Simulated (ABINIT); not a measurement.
# Excitons of Be2C (Fm-3m): kernels and approximations, part 3 of 3

How far does the k mesh set the exciton binding of Be2C (Fm-3m)?

ABINIT 10.8.3.22 (patched build); PBE and many-body steps on it, plane waves. Known limits of the many-body steps: not at the basis limit; coarse k mesh; bindings not settled in the k mesh.

So far. Step 12 (Empty states on the mesh, 8×8×8 mesh, 21 bands): On this mesh the gap is 1.249 eV.

The database entry behind the starting cell differs from later determinations by our own check (0.1 to 0.3 % short, probably kX units), so it need not match the best structure at ambient conditions.

### 14. Screening cutoff above the file's

Level of this step: Bethe-Salpeter equation on PBE with a scissors shift, plane waves, norm-conserving pseudopotentials (ABINIT).

Contents of run.abi:

```
acell 3*1.0 Angstrom
rprim 
  -0.000000000000 2.165000000000 2.165000000000
  2.165000000000 -0.000000000000 2.165000000000
  2.165000000000 2.165000000000 -0.000000000000
ntypat 2
znucl 4 6
natom 3
typat 1 1 2
xred 
  0.250000000000 0.250000000000 0.250000000000
  0.750000000000 0.750000000000 0.750000000000
  0.000000000000 0.000000000000 0.000000000000
pp_dirpath "pseudos"
pseudos "Be.upf, C.upf"
ecut 38
ngkpt 4 4 4
nshiftk 1
shiftk 0 0 0
kptopt 1
chksymbreak 0
istwfk *1
occopt 1
irdwfk 1
optdriver 99
bs_calctype 1
mbpt_sciss 0.445 eV
bs_loband 4
nband 8
bs_exchange_term 1
bs_coulomb_term 11
bs_coupling 0
bs_algorithm 1
bs_freq_mesh 0 8 0.05 eV
zcut 0.15 eV
ecuteps 13.2
ecutwfn 19
inclvkb 2
irdscr 1
indata_prefix "in"
outdata_prefix "out"
tmpdata_prefix "tmp"
```

Run with:

```console
abinit run.abi > log
```

Numbers of over 12 decimals in the logs are rounded to 6 here.

The program printed:

```text
.Version 10.8.3.22 of ABINIT. v10.8.2 released Aug 2026.

 Symmetries : space group Fm -3 m (#225); Bravais cF (face-center cubic)
[... echo of the input left out ...]
== DATASET  1 ==================================================================
-   mpi_nproc: 1, omp_nthreads: -1 (-1 if OMP is not activated)

--- !DatasetInfo
iteration_state: {dtset: 1, }
dimensions: {natom: 3, nkpt: 8, mband: 8, nsppol: 1, nspinor: 1, nspden: 1, mpw: 560, }
cutoff_energies: {ecut:  19.0, pawecutdg:  -1.0, }
electrons: {nelect:   1.20000000E+01, charge:   0.00000000E+00, occopt:   1.00000000E+00, tsmear:   1.00000000E-02, }

 Exciton: Calculation of dielectric properties by solving the Bethe-Salpeter equation
 in frequency domain and reciprocal space on a transitions basis set.
 Based on a program developed by L. Reining, V. Olevano, F. Sottile,
 S. Albrecht, and G. Onida. Incorporated in ABINIT by M. Giantomassi.

.Using double precision arithmetic ; gwpc =  8

[... cell and pseudopotentials left out ...]
--------------------------------------------------------------------------------

 ==== K-mesh for the wavefunctions ====
 Number of points in the irreducible wedge :     8
[... list of points left out ...]
 Together with 48 symmetry operations and time-reversal symmetry
 yields    64 points in the full Brillouin Zone.

 ==== Q-mesh for the screening function ====
 Number of points in the irreducible wedge :     8
[... list of points left out ...]
 Together with 48 symmetry operations and time-reversal symmetry
 yields    64 points in the full Brillouin Zone.

 vcoul_init : cutoff-mode = AUXILIARY_FUNCTION
 q-points for optical limit:   1
     1)      0.000010    0.000020    0.000030
 setmesh: FFT mesh size selected  =    18x   18x   18
[...]
average of density, n =  0.087460
 r_s =    1.3976
 omega_plasma =   28.5273 [eV]

. Writing resonant excitonic Hamiltonian on file out_BSR; file size=   0.00 [Gb].
 Direct diagonalization of the resonant excitonic Hamiltonian, Matrix size= 384
. Using LAPACK sequential version.
 Excitonic eigenvalues in eV up to n=   32
   4.17398   4.17599   4.17916   4.18517   4.19087   4.19231   5.89558   5.90009
   5.90031   5.90921   5.91556   5.91712   6.56132   6.56457   6.59302   6.63673
   6.63839   6.65350   6.65445   6.66373   6.68008   6.68133   6.68775   6.69345
   6.70300   6.70371   6.70597   6.70633   6.70688   6.71149   6.71261   6.71454

 First excitonic eigenvalue=    4.17 [eV]
 Last  excitonic eigenvalue=   15.57 [eV]

 GW  direct gap       4.62  0.00 [eV]
 EXC direct gap       4.17  0.00 [eV]
 EXC binding energy   0.44  0.00 [eV]

 Excitonic eigenvalues up to the GW energy gap [eV]
  1 (  4.17  0.00)
  2 (  4.18  0.00)
  3 (  4.18  0.00)
  4 (  4.19  0.00)
  5 (  4.19  0.00)
  6 (  4.19  0.00)

 Macroscopic dielectric function:
 omega [eV] <KS_RPA_nlf>  <GW_RPA_nlf>  <BSE>
   0.0000   7.2604   0.0000   6.8698   0.0000   7.4321   0.0000
   0.0500   7.2608   0.0022   6.8701   0.0018   7.4325   0.0024
   0.1000   7.2619   0.0045   6.8710   0.0036   7.4337   0.0049
[...]
0.4000   7.2844   0.0181   6.8891   0.0146   7.4581   0.0197
   0.4500   7.2908   0.0204   6.8943   0.0164   7.4650   0.0222

 Writing KS-RPA macroscopic dielectric function without local fields to file: out_RPA_NLF_MDF
 Writing GW-RPA macroscopic dielectric function without local fields to file: out_GW_NLF_MDF
 Writing EXC Macroscopic dielectric function to file: out_EXC_MDF

== END DATASET(S) ==============================================================
================================================================================

 -outvars: echo values of variables after computation  --------
           etotal      0.0000000000E+00
            nband           8
             nkpt           8
          spgroup         225
 [... the other variables as echoed above ...]

 Calculation completed.
```

The run ended normally, though the input holds a fault or crude settings.

The fault put into this input: screening cutoff above the file's.

### 15. The runs together

| run | mesh | transitions | broadening (eV) | direct gap (eV) | lowest state (eV) | binding (eV) | mesh cell's term (eV) | tallest peak (eV) | height |
| --- | --- | --- | --- | --- | --- | --- | --- | --- | --- |
| excitons | 4×4×4 | 576 | 0.15 | 4.616 | 4.171 | 0.445 | 0.454 | 6.70 | 57.0 |
| triplet (no exchange term) | 4×4×4 | 576 | 0.15 | 4.616 | 4.151 | 0.465 | 0.454 | - | - |
| beyond Tamm-Dancoff | 4×4×4 | 576 | 0.15 | 4.616 | 4.170 | 0.446 | 0.454 | 6.65 | 58.1 |
| RPA with local fields (no direct term) | 4×4×4 | 576 | 0.15 | 4.616 | - | - | - | 7.90 | 77.9 |
| model screening | 4×4×4 | 576 | 0.15 | 4.616 | - | - | 0.454 | 6.70 | 54.1 |
| denser, shifted k mesh (6×6×6) | 6×6×6 | 1944 | 0.15 | 4.689 | - | - | 0.303 | 6.90 | 31.5 |
| denser, shifted k mesh (8×8×8) | 8×8×8 | 4608 | 0.15 | 4.657 | - | - | 0.227 | 7.10 | 33.5 |

### 16. What came out

| Property | Result |
| --- | --- |
| excitons | lowest state 4.171 eV (not settled in the k mesh) |
| triplet (no exchange term) | lowest state 4.151 eV (not settled in the k mesh) |
| beyond Tamm-Dancoff | lowest state 4.170 eV (not settled in the k mesh) |
| RPA with local fields (no direct term) | tallest peak 7.9 eV |
| model screening | tallest peak 6.7 eV |
| denser, shifted k mesh (6×6×6) | tallest peak 6.9 eV |
| denser, shifted k mesh (8×8×8) | tallest peak 7.1 eV |

On the 4×4×4 mesh the lowest exciton lies at 4.171 eV, 0.445 eV below the direct gap; one cell of the mesh carries a screened Coulomb term of 0.45 eV, so this binding is not shown settled. That state is dark or weak; the first strong one lies at 4.190 eV. Bindings below are those of the lowest state. The rigid shift leaves the direct gap −0.50 eV from the G0W0 value, so all exciton energies with it are off by about as much; bindings are little touched. Triplet (no exchange term), against «excitons (4×4×4)»: the lowest state moves by −0.020 eV (keys changed: bs_exchange_term and bs_freq_mesh). Triplets are dark. Beyond Tamm-Dancoff, against «excitons (4×4×4)»: the lowest state stays within 0.01 eV (keys changed: bs_coupling and bs_freq_mesh). RPA with local fields (no direct term), against «excitons (4×4×4)»: the tallest peak goes from 6.70 eV to 7.90 eV (keys changed: bs_coulomb_term, bs_algorithm, bs_haydock_niter and bs_haydock_tol). Model screening, against «excitons (4×4×4)»: the tallest peak stays (keys changed: bs_coulomb_term, bs_algorithm, irdscr, mdf_epsinf, irdden, bs_haydock_niter and bs_haydock_tol). Denser, shifted k mesh (6×6×6), against «model screening (4×4×4)»: the tallest peak goes from 6.70 eV to 6.90 eV (keys changed: ngkpt, shiftk, kptopt and ecuteps). Denser, shifted k mesh (8×8×8), against «denser, shifted k mesh (6×6×6)»: the tallest peak goes from 6.90 eV to 7.10 eV (keys changed: ngkpt). For «beyond Tamm-Dancoff» the program prints the energy to 0.01 eV alone, so further digits and smaller shifts mean nothing. A rigid shift treats all transitions alike. In the G0W0 table the openings from the upper filled bands to the empty bands at the same k run from +0.94 to +1.37 eV (median +0.94), where the shift is +0.45 eV, so peaks stand off by such differences. Lines within a few meV of each other can be one level split by numerical noise, or distinct levels. Screening is static and electronic alone, and only transitions inside the band window count. The 4×4×4 mesh is coarse for this cell, which bears on the long-range parts of exchange and screening.

[Paths, hosts, dates, memory and timing lines, banners, echoed tables and standing remarks are left out of the program output.]

[Logs are printed without paths, hosts, clocks, repeated set-up lines and the standing remarks that a program may print on its own settings, such as how far it seeks lower states.]

[Runs of the session that timed out or met a known fault of the program may be left out.]

[Hosts, paths, dates, database ids (printed as entryN), source tags and the programs' standing remarks are cut or masked in the printed files.]

[G0W0 gaps are taken among the corrected bands and points alone; a level outside them can change the order at an edge.]

[Where the unnamed code stands beside ABINIT at settings called matched, ABINIT's density can come from a denser mesh and the files from another edition; pairs whose starting gaps differed by over 0.03 eV were left out, so agreement reads better than it is.]
